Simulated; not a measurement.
# Polarisability and absorbance of two-dimensional TiSe2

A sheet has no bulk dielectric constant, so the results for TiSe2 are given per area.

Method: DFT, PBE, plane-wave PAW, default files, scalar-relativistic, independent-particle optical response without local fields.

### Step 1. Starting point

The cell holds 3 atoms: 2 Se and 1 Ti. Its edges and angles: a = 3.536 Å, b = 3.536 Å, c = 29.929 Å, α = 90.0°, β = 90.0°, γ = 120.0°. It derives from TiSe2. One layer cut from layered TiSe2. Vacuum lies along c. The height across the vacuum is the one that the program set for its solve, not the one typed.

### Step 2. Relaxation

The structure was built or cut out here, so it is relaxed before any spectrum is computed.

This step: DFT, PBE, plane-wave PAW, default files, scalar-relativistic, relaxation.

File input.yaml:

```yaml
crystal:
  lattice:
    - [3.536, 0.0, 0.0]
    - [-1.768, 3.06226583, 0.0]
    - [0.0, 0.0, 19.0644416]
  atoms:
    - { symbol: Se, position: [0.0, 0.0, 0.58037061] }
    - { symbol: Se, position: [0.66666667, 0.33333333, 0.41962939] }
    - { symbol: Ti, position: [0.33333333, 0.66666667, 0.5] }
  periodic: [true, true, false]
kpoints:
  mp_grid: { grid: [9, 9, 1] }
scf:
  occupations: { method: fermi_dirac, width: 0.05 }
hamiltonian:
  xc: pbe
  pseudopotentials: { kind: paw }
output:
  forces: true
  stress: true
relax:
  f_tol: 0.02
  max_steps: 50
  cell: {}
```

The run is started by

```
$ dft run input.yaml --threads 4 --pin off --max-ram 8192MiB --backend cpu --events-out ev --progress --plain --runs-dir out
```

Numbers of over 12 decimals in the logs are rounded to 6 here.

Log:

```text
Warning: crystal.periodic: the lattice vector that does not repeat stood 0.000° off the slab's normal, 19.064 Å along it as the deck builds it. The run solves the slab on a vector along the normal, 29.929 Å long, with every atom where it was (on the deck's vector they left 16.00 Å outside them, and the widest stretch free of ions among them is 1.53 Å). A fractional position that the run reports is one of the run's ce [...]
crystal.periodic: the lattice vector that does not repeat stood 0.000° off the slab's normal, 19.064 Å along it as the deck builds it. The run solves the slab on a vector along the normal, 29.929 Å long, with every atom where it was (on the deck's vector they left 16.00 Å outside them, and the widest stretch free of ions among them is 1.53 Å). A fractional position that the run reports is one of the run's cell, which [...]
Engine: dft, x86_64-unknown-linux-gnu
Pseudopotentials: kind: paw
Pseudopotential: Se, paw, valence charge 16, recommended cutoff 420 eV (normal), Se.paw
Pseudopotential: Ti, paw, valence charge 12, recommended cutoff 420 eV (normal), Ti.paw
Functional definition: PBE
  parameter kappa = 0.804
  parameter beta = 0.066725
  exchange = pbe_x(kappa = kappa, mu = beta*pi^2/3)
  correlation = pbe_c(beta = beta)
Crystal: 3 atoms, lattice volume = 324.075 Å³
Basis set: ecut = 420 eV, 6299 PW (Γ), exchange–correlation on 48×48×432 points (8 copies of the dense FFT grid, shifted against one another)
Bands: 27, of which v1, the nominal top of the filled ones, is band 22 counted from 1 (21 counted from 0)
Symmetry: 12 space group operations
Space group: P-3m1 (ITA 164), of the structure as read, at distance tolerance 6.9e-5 Å
k-points: 12 of 81
Non-local potential: Se, projectors of the file, l = 0: 2, l = 1: 2, l = 2: 3, l = 3: 1
Non-local potential: Ti, projectors of the file, l = 0: 3, l = 1: 2, l = 2: 3, l = 3: 1
PAW form: soft (Blöchl's): semilocal exchange-correlation on the pseudo side does not see the compensation charge
PAW one-centre angular grid: Se, 590 points (default); XC on 64 Gauss nodes
PAW one-centre angular grid: Ti, 590 points (default); XC on 64 Gauss nodes
Initial density: superposition of atomic densities (neutral atoms: chi_scale 0, normalization atom), corrected by the library's trained network
Initial wavefunctions: pseudopotential atomic-orbital guess
Functional: x = pbe(κ = 0.804, μ = 0.219515), c = pbe(β = 0.066725)
SCF iter   1: F=—  HF=-13441.194475 eV  |F-HF|=—  |Δ(HF+E_count)|=         —  Δρ=9.88e-4  dr2=4.34e-3  ethr=1.77e-3  ⟨swp⟩=10.8  Hψ=1811  notcnv=0
preconditioner: auto → LDOS  [insulator: Δε(μ)=0.270 eV  Ē_g=7.070 eV  σ=0.050 eV  W_gap=0.68  n_scr=18 (ndim 8)  ℏωp=8.3 eV  f_vac=0.773  D(μ)=0.76/eV (n_scr^D=6)  ε∞_Penn≈2.4  β→1.0]
SCF iter   2: F=—  HF=-13441.191854 eV  |F-HF|=—  |Δ(HF+E_count)|=   2.62e-3  Δρ=1.25e-3  dr2=8.94e-3  ethr=9.87e-6  ⟨swp⟩=3.7  Hψ=929  notcnv=0
SCF iter   3: F=—  HF=-13441.191124 eV  |F-HF|=—  |Δ(HF+E_count)|=   7.29e-4  Δρ=4.96e-4  dr2=1.83e-3  ethr=9.87e-6  ⟨swp⟩=2.4  Hψ=500  notcnv=0
SCF iter   4: F=—  HF=-13441.190942 eV  |F-HF|=—  |Δ(HF+E_count)|=   1.82e-4  Δρ=1.49e-4  dr2=1.02e-4  ethr=4.17e-6  ⟨swp⟩=2.0  Hψ=398  notcnv=0
SCF iter   5: F=—  HF=-13441.190923 eV  |F-HF|=—  |Δ(HF+E_count)|=   1.92e-5  Δρ=1.87e-5  dr2=2.71e-6  ethr=2.33e-7  ⟨swp⟩=2.9  Hψ=511  notcnv=0
SCF iter   6: F=—  HF=-13441.190986 eV  |F-HF|=—  |Δ(HF+E_count)|=   6.27e-5  Δρ=5.17e-6  dr2=1.01e-7  ethr=6.15e-9  ⟨swp⟩=3.1  Hψ=524  notcnv=0
SCF iter   7: F=-13441.190986 eV  HF=-13441.190986 eV  |F-HF|=5.62e-8  |Δ(HF+E_count)|=   4.27e-7  Δρ=1.59e-6  dr2=5.36e-9  ethr=2.27e-10  ⟨swp⟩=6.5  Hψ=1278  notcnv=0
SCF 1 converged in 7 iterations: F = -13441.190986 eV  dr2 = 5.36e-9
  greatest PAW one-centre occupation: 1.000 electrons in one spin orbital (limit 2), on the Se atom at site 1 (counted from 0), in its partial waves of l = 2
relax step   1: F+E_penalty+E_count = -13441.19098637 eV  Δ(F+E_penalty+E_count) = +0.000e0 eV  max|allowed force component| = 1.820e-1 eV/Å  Δτ_max = 0.0000 Å  P = +0.506 N/m  Ω = 324.075 Å³  fix = [c, alpha, beta]  reactions: c +0.000 N/m  (7 SCF iters, dr2 threshold 1.00e-7 eV, accepted)
Crystal: 3 atoms, lattice volume = 323.724 Å³
Initial density: handed on by an earlier stage of this run
Initial wavefunctions: those handed on with the density
iter 1 solved again at ethr=2.08e-5 eV; its pass at ethr=3.10e-3 eV (dr2=9.13e-3 eV) is discarded
SCF iter   1: F=—  HF=-13441.192912 eV  |F-HF|=—  |Δ(HF+E_count)|=         —  Δρ=1.05e-3  dr2=8.62e-3  ethr=2.08e-5  ⟨swp⟩=2.0  Hψ=1719  notcnv=0
preconditioner: auto → LDOS  [insulator: Δε(μ)=0.192 eV  Ē_g=6.993 eV  σ=0.050 eV  W_gap=0.62  n_scr=18 (ndim 8)  ℏωp=8.3 eV  f_vac=0.771  D(μ)=0.88/eV (n_scr^D=6)  ε∞_Penn≈2.4  β→1.0]
SCF iter   2: F=—  HF=-13441.194724 eV  |F-HF|=—  |Δ(HF+E_count)|=   1.81e-3  Δρ=1.80e-3  dr2=2.76e-2  ethr=1.96e-5  ⟨swp⟩=3.0  Hψ=528  notcnv=0  recentre
SCF iter   3: F=—  HF=-13441.192059 eV  |F-HF|=—  |Δ(HF+E_count)|=   2.67e-3  Δρ=3.83e-4  dr2=1.14e-3  ethr=1.96e-5  ⟨swp⟩=2.8  Hψ=505  notcnv=0
SCF iter   4: F=—  HF=-13441.191933 eV  |F-HF|=—  |Δ(HF+E_count)|=   1.26e-4  Δρ=3.88e-5  dr2=1.44e-5  ethr=2.59e-6  ⟨swp⟩=2.4  Hψ=435  notcnv=0
SCF iter   5: F=—  HF=-13441.191983 eV  |F-HF|=—  |Δ(HF+E_count)|=   5.09e-5  Δρ=1.49e-5  dr2=9.56e-7  ethr=3.27e-8  ⟨swp⟩=4.2  Hψ=777  notcnv=0
SCF iter   6: F=-13441.191984 eV  HF=-13441.191984 eV  |F-HF|=2.83e-7  |Δ(HF+E_count)|=   4.67e-7  Δρ=4.42e-6  dr2=4.02e-8  ethr=6.82e-10  ⟨swp⟩=7.0  Hψ=1363  notcnv=0
SCF 2 converged in 6 iterations: F = -13441.191984 eV  dr2 = 4.02e-8
relax step   2: F+E_penalty+E_count = -13441.19198425 eV  Δ(F+E_penalty+E_count) = -9.979e-4 eV  max|allowed force component| = 1.433e-1 eV/Å  Δτ_max = 0.0317 Å  P = -0.145 N/m  Ω = 323.724 Å³  energy of the carried Pulay correction = +5.472e-6 eV  fix = [c, alpha, beta]  reactions: c -0.000 N/m  (6 SCF iters, dr2 threshold 3.00e-7 eV, accepted)
Crystal: 3 atoms, lattice volume = 324.651 Å³
iter 1 solved again at ethr=2.15e-6 eV; its pass at ethr=3.10e-3 eV (dr2=9.46e-4 eV) is discarded
SCF iter   1: F=—  HF=-13441.194218 eV  |F-HF|=—  |Δ(HF+E_count)|=         —  Δρ=4.07e-4  dr2=1.01e-3  ethr=2.15e-6  ⟨swp⟩=3.2  Hψ=1885  notcnv=0
preconditioner: auto → LDOS  [insulator: Δε(μ)=0.220 eV  Ē_g=6.986 eV  σ=0.050 eV  W_gap=0.65  n_scr=18 (ndim 8)  ℏωp=8.2 eV  f_vac=0.773  D(μ)=0.82/eV (n_scr^D=6)  ε∞_Penn≈2.4  β→1.0]
SCF iter   2: F=—  HF=-13441.194423 eV  |F-HF|=—  |Δ(HF+E_count)|=   2.05e-4  Δρ=6.28e-4  dr2=3.18e-3  ethr=2.15e-6  ⟨swp⟩=2.4  Hψ=420  notcnv=0  recentre
SCF iter   3: F=—  HF=-13441.194125 eV  |F-HF|=—  |Δ(HF+E_count)|=   2.98e-4  Δρ=1.81e-4  dr2=2.22e-4  ethr=2.15e-6  ⟨swp⟩=2.8  Hψ=477  notcnv=0
SCF iter   4: F=—  HF=-13441.194166 eV  |F-HF|=—  |Δ(HF+E_count)|=   4.10e-5  Δρ=1.63e-5  dr2=1.31e-6  ethr=5.05e-7  ⟨swp⟩=2.2  Hψ=426  notcnv=0
SCF iter   5: F=-13441.194166 eV  HF=-13441.194166 eV  |F-HF|=9.85e-8  |Δ(HF+E_count)|=   5.21e-8  Δρ=4.17e-6  dr2=1.18e-7  ethr=6.82e-10  ⟨swp⟩=7.9  Hψ=1540  notcnv=0
SCF 3 converged in 5 iterations: F = -13441.194166 eV  dr2 = 1.18e-7
relax step   3: F+E_penalty+E_count = -13441.19416572 eV  Δ(F+E_penalty+E_count) = -2.181e-3 eV  max|allowed force component| = 1.971e-3 eV/Å  Δτ_max = 0.0157 Å  P = +0.040 N/m  Ω = 324.651 Å³  energy of the carried Pulay correction = -8.967e-6 eV  fix = [c, alpha, beta]  reactions: c +0.000 N/m  (5 SCF iters, dr2 threshold 3.00e-7 eV, accepted)
Initial wavefunctions: pseudopotential atomic-orbital guess (no wavefunctions were taken with the density)
iter 1 solved again at ethr=1.92e-6 eV; its pass at ethr=3.10e-3 eV (dr2=8.45e-4 eV) is discarded
SCF iter   1: F=—  HF=-13441.191951 eV  |F-HF|=—  |Δ(HF+E_count)|=         —  Δρ=7.52e-5  dr2=4.76e-7  ethr=1.92e-6  ⟨swp⟩=4.9  Hψ=2765  notcnv=0
eigensolver tolerance schedule: the retry pair's looser diagonalisation over-reported the residual by 1773.24 of it (diagonalisation noise at an unbounded share of the residual, at the tolerance the schedule requests for it); recorded, not acted on — ethr = c·dr2/N_el stays at c = 1.0e-1
preconditioner: auto → LDOS  [insulator: Δε(μ)=0.224 eV  Ē_g=6.993 eV  σ=0.050 eV  W_gap=0.66  n_scr=18 (ndim 8)  ℏωp=8.2 eV  f_vac=0.772  D(μ)=0.82/eV (n_scr^D=6)  ε∞_Penn≈2.4  β→1.0]
SCF iter   2: F=—  HF=-13441.194175 eV  |F-HF|=—  |Δ(HF+E_count)|=   2.22e-3  Δρ=6.40e-6  dr2=3.29e-7  ethr=1.08e-9  ⟨swp⟩=4.5  Hψ=826  notcnv=0
SCF iter   3: F=—  HF=-13441.194167 eV  |F-HF|=—  |Δ(HF+E_count)|=   8.16e-6  Δρ=7.13e-6  dr2=3.76e-7  ethr=7.47e-10  ⟨swp⟩=3.2  Hψ=485  notcnv=0
SCF iter   4: F=—  HF=-13441.194173 eV  |F-HF|=—  |Δ(HF+E_count)|=   6.79e-6  Δρ=1.35e-6  dr2=1.27e-8  ethr=7.47e-10  ⟨swp⟩=1.6  Hψ=361  notcnv=0
SCF iter   5: F=—  HF=-13441.194175 eV  |F-HF|=—  |Δ(HF+E_count)|=   1.37e-6  Δρ=2.52e-7  dr2=5.74e-10  ethr=2.89e-11  ⟨swp⟩=3.8  Hψ=665  notcnv=0
SCF iter   6: F=—  HF=-13441.194175 eV  |F-HF|=—  |Δ(HF+E_count)|=   1.28e-8  Δρ=1.23e-7  dr2=8.41e-11  ethr=1.30e-12  ⟨swp⟩=3.8  Hψ=690  notcnv=0
SCF iter   7: F=-13441.194175 eV  HF=-13441.194175 eV  |F-HF|=2.91e-9  |Δ(HF+E_count)|=   1.49e-8  Δρ=3.60e-8  dr2=1.02e-11  ethr=1.00e-12  ⟨swp⟩=9.1  Hψ=1691  notcnv=0
SCF 4 converged in 7 iterations: F = -13441.194175 eV  dr2 = 1.02e-11
relax step   4: F+E_penalty+E_count = -13441.19417471 eV  Δ(F+E_penalty+E_count) = -8.995e-6 eV  max|allowed force component| = 1.914e-3 eV/Å  Δτ_max = 0.0000 Å  P = +0.041 N/m  Ω = 324.651 Å³  fix = [c, alpha, beta]  reactions: c +0.000 N/m  stress off target by 4.06e-2 N/m on what of the cell is left free  SCF on the basis re-selected at this cell (its energy is not comparable with the rows above)  (7 SCF iters)
basis re-selected at this cell: Δ(F+E_penalty+E_count) = -8.995e-6 eV, ΔP = +0.000 N/m vs the last step (what re-selecting the basis moved, of the pressure what is left beyond the Pulay correction that the steps carried, after the strain that the cell walked since its last selection, with what the two solves' SCF thresholds leave and, on support functions, any second-order correction that the steps lacked; it is no m [...]
SCF converged after 7 iterations
Free energy (F): -13441.194175 eV
Harris-Foulkes:  -13441.194175 eV  (|F-HF|=2.91e-9)
Internal energy: -13441.187542 eV  (E = F + TS)
E sigma→0 (E₀):  -13441.190858 eV
Entropy (-TS):   -0.006633 eV (-2.211 meV/atom)
Fermi energy:    -5.377445 eV
--- Per-component energies (eV) ---
  E_band       = -1578.214794
  E_kinetic    = 508.388796
  E_local      = -100392.779093  (includes V_loc(G=0)·N_el)
  E_nonlocal   = -1185.271035
  E_hartree    = 49770.534729
  E_xc         = -306.461639
  E_vxc        = -318.990672  (∫ρ·V_xc dr)
  E_paw        = -4868.799648  (= ΣΔE_a)
  E_vpaw       = 269.368456  (= ΣTr[D̂ρ^β])
  E_aug_tail   = -0.001095  (compensation charges beyond the density's cutoff)
  E_ewald      = 43033.201444
  E_smearing   = -0.006633  (= −TS)
  E_closure    = -0.000000  (closes the sum)
  Σ components = -13441.194175   (vs F -13441.194175, Δ=0.00e0)
--- Forces (eV/Å), atoms counted from 1 ---
  atom   1  Se     0.00000000    -0.00000000    -0.00191426
  atom   2  Se     0.00000000     0.00000000     0.00191426
  atom   3  Ti     0.00000000     0.00000000     0.00000000
  max |Σ_I F_I| component: 5.78e-19 eV/Å
--- 2D stress c σ (N/m, compression-positive) ---
        0.040569      -0.000000       0.000000
       -0.000000       0.040569       0.000000
        0.000000       0.000000       0.000000
  P = ½ c Tr σ = 0.0406 N/m
--- Relaxed structure (3 steps of the walk, 3 accepted, 1 SCFs on fresh bases) ---
  F+E_penalty+E_count = -13441.19417471 eV   max|allowed force component| = 1.914e-3 eV/Å   (the final SCF, on the basis selected at the relaxed cell)
  cell:  # Å, volume = 324.6506 Å³
    - [3.539139, 0.0, 0]
    - [-1.769569, 3.064984, 0]
    - [0, 0, 29.928883]
  atoms:
    - { symbol: Se, position: [0, 0, 0.370225] }
    - { symbol: Se, position: [0.666667, 0.333333, 0.266766] }
    - { symbol: Ti, position: [0.333333, 0.666667, 0.318496] }
```

Run time: 8.3 s. Hardware: 4 threads of AMD EPYC 9R45, shared host; peak memory 0.72 GiB; 15 s of CPU time.

With the open boundary the program solves in a cell lengthened to 29.9 Å along the normal; volumes below are of that cell.

Step by step:

```
step  energy less that of the first step (eV)  largest force component (eV/Å)  volume (Å³)
   1                                   0.0000                          0.1820       324.08
   2                                  -0.0010                          0.1433       323.72
   3                                  -0.0032                          0.0020       324.65
  4*                                  -0.0032                          0.0019       324.65
```

Relaxation steps marked * repeat the geometry before them on a plane-wave basis chosen anew for their cell, so energy and pressure can jump there.

Forces are held to the 12 operations that the run works with; a distortion that breaks them can't arise in this run.

```
cell as run  before  after  change
      a (Å)   3.536  3.539  +0.1 %
      b (Å)   3.536  3.539  +0.1 %
```

The atoms that moved most (Å, along periodic axes as changes of fractional coordinates times the final cell, across vacuum about the mean position):

```
atom     dx     dy      dz  length
 Se2  0.000  0.000  -0.016   0.016
 Se1  0.000  0.000   0.016   0.016
```

Final coordinates:

```xyz
3
Lattice="3.5391 0.0000 0.0000 -1.7696 3.0650 0.0000 0.0000 0.0000 29.9289" Properties=species:S:1:pos:R:3
Se    0.0000    0.0000   11.0804
Se    1.7696    1.0217    7.9840
Ti    0.0000    2.0433    9.5322
```

The relaxation ends with a largest force component of 0.0019 eV/Å.

### Step 3. Ground state and bands

First the ground state: is it a metal or has it a gap?

This step: DFT, PBE, plane-wave PAW, default files, scalar-relativistic, ground state.

The cell differs from the one that the last finished run ended in (c 29.929 → 18.100 Å).

File input.yaml:

```yaml
crystal:
  lattice:
    - [3.5391385482, 0.0, 0.0]
    - [-1.7695692741, 3.0649838902, 0.0]
    - [0.0, 0.0, 18.1]
  atoms:
    - { symbol: Se, position: [0.0, 0.0, 0.5855362631] }
    - { symbol: Se, position: [0.6666666667, 0.3333333333, 0.4144637369] }
    - { symbol: Ti, position: [0.3333333333, 0.6666666667, 0.5] }
kpoints:
  mp_grid: { grid: [9, 9, 1] }
  band_path:
    path:
      - [0.0, 0.0, 0.0]
      - [0.5, 0.0, 0.0]
      - [0.33333333, 0.33333333, 0.0]
      - [0.0, 0.0, 0.0]
    npoints: 20
scf:
  occupations: { method: fermi_dirac, width: 0.05 }
  n_extra_bands: 7
hamiltonian:
  xc: pbe
  pseudopotentials: { kind: paw }
output:
  forces: true
  stress: true
  populations: true
  write_bands: true
```

Log:

```text
[...]
Crystal: 3 atoms, lattice volume = 196.338 Å³
Basis set: ecut = 420 eV, 3775 PW (Γ), exchange–correlation on 48×48×250 points (8 copies of the dense FFT grid, shifted against one another)
Bands: 29, of which v1, the nominal top of the filled ones, is band 22 counted from 1 (21 counted from 0)
Symmetry: 12 space group operations
[...]
k-points: 12 of 81
[...]
SCF iter   1: F=—  HF=-13441.193560 eV  |F-HF|=—  |Δ(HF+E_count)|=         —  Δρ=1.33e-3  dr2=6.04e-3  ethr=1.77e-3  ⟨swp⟩=7.9  Hψ=1670  notcnv=0
[...]
SCF iter   6: F=-13441.194177 eV  HF=-13441.194177 eV  |F-HF|=5.20e-8  |Δ(HF+E_count)|=   1.37e-7  Δρ=5.59e-6  dr2=7.56e-8  ethr=2.27e-10  ⟨swp⟩=11.8  Hψ=1744  notcnv=0
SCF 1 converged in 6 iterations: F = -13441.194177 eV  dr2 = 7.56e-8
[...]
NSCF: frozen V_eff on 61 k-points
SCF converged after 6 iterations
Free energy (F): -13441.194177 eV
[...]
Internal energy: -13441.187543 eV  (E = F + TS)
E sigma→0 (E₀):  -13441.190860 eV
Entropy (-TS):   -0.006634 eV (-2.211 meV/atom)
Fermi energy:    -0.427731 eV
[...]
--- Forces (eV/Å), atoms counted from 1 ---
  atom   1  Se     0.00000000     0.00000000    -0.00192525
  atom   2  Se     0.00000000    -0.00000000     0.00192525
  atom   3  Ti     0.00000000     0.00000000     0.00000000
  max |Σ_I F_I| component: 5.78e-19 eV/Å
--- Stress (GPa, compression-positive) ---
        0.022330       0.000000      -0.000000
        0.000000       0.022330      -0.000000
        0.000000      -0.000000      -0.004833
  P = ⅓ Tr σ = 0.0133 GPa (0.133 kbar)
--- Band table (eV; the first three rows and the last of 12) ---
  k-point 0: bands = [... 18 lower, -2.5601, -1.7814, 0.0717, 0.0717, 0.0890, 0.0890, 0.4309, 3.0941, ... 3 higher]
  k-point 1: bands = [... 18 lower, -2.5272, -1.4374, -1.1463, -0.6143, 0.1801, 0.7032, 0.8167, 2.5113, ... 3 higher]
  k-point 2: bands = [... 18 lower, -2.7319, -2.4862, -1.3399, -1.1594, -0.0268, 1.0214, 1.0935, 2.1162, ... 3 higher]
  k-point 11: bands = [... 18 lower, -4.2875, -3.0306, -2.6343, -2.6343, 0.7354, 1.0475, 1.0475, 2.5059, ... 3 higher]
--- Löwdin populations: 3 sites ---
  site symbol       q [e]
     0     Se     16.2936
     1     Se     16.2936
     2     Ti     11.2582
  spilling = 0.003513 (of n_electrons = 44.000000)
```

The job ended after 2.5 s (4 threads; peak memory 0.57 GiB).

The column dr2 measures how far the density is from self-consistency, as an energy; F and HF (Harris–Foulkes) agree once it is small.

Numbers from this step:

| Quantity | Value |
| --- | --- |
| free energy | -13441.1942 eV |
| Fermi energy | -0.4277 eV |
| electrons | 44 |
| symmetry operations | 12 |
| gap on the path | 0 eV |

There are states at the Fermi level within the smearing, so the occupations stay smeared and the carriers get a Drude term.

Electronic bands along the path, in eV, zero at the Fermi level; # counts the bands kept:

```
  point     #3     #4     #5     #6    #7    #8    #9   #10
      Γ  -2.13  -1.35   0.50   0.50  0.52  0.52  0.86  3.52
halfway  -2.65  -2.06  -0.99  -0.82  0.33  1.47  1.57  2.60
      M  -2.60  -2.25  -1.83  -1.02  0.02  1.39  1.75  3.40
halfway  -2.67  -2.49  -2.15  -1.92  0.73  1.46  1.63  2.81
      K  -3.86  -2.60  -2.21  -2.21  1.16  1.48  1.48  2.93
halfway  -2.92  -2.08  -1.73  -0.98  0.72  1.26  1.69  2.60
      Γ  -2.13  -1.35   0.50   0.50  0.52  0.52  0.86  3.52
```

(Continued in part 2 of 2.)

[Logs are printed without paths, hosts, clocks, repeated set-up lines and the standing remarks that a program may print on its own settings, such as how far it seeks lower states.]

[Hosts, paths, dates, database ids (printed as entryN), source tags and the programs' standing remarks are cut or masked in the printed files.]
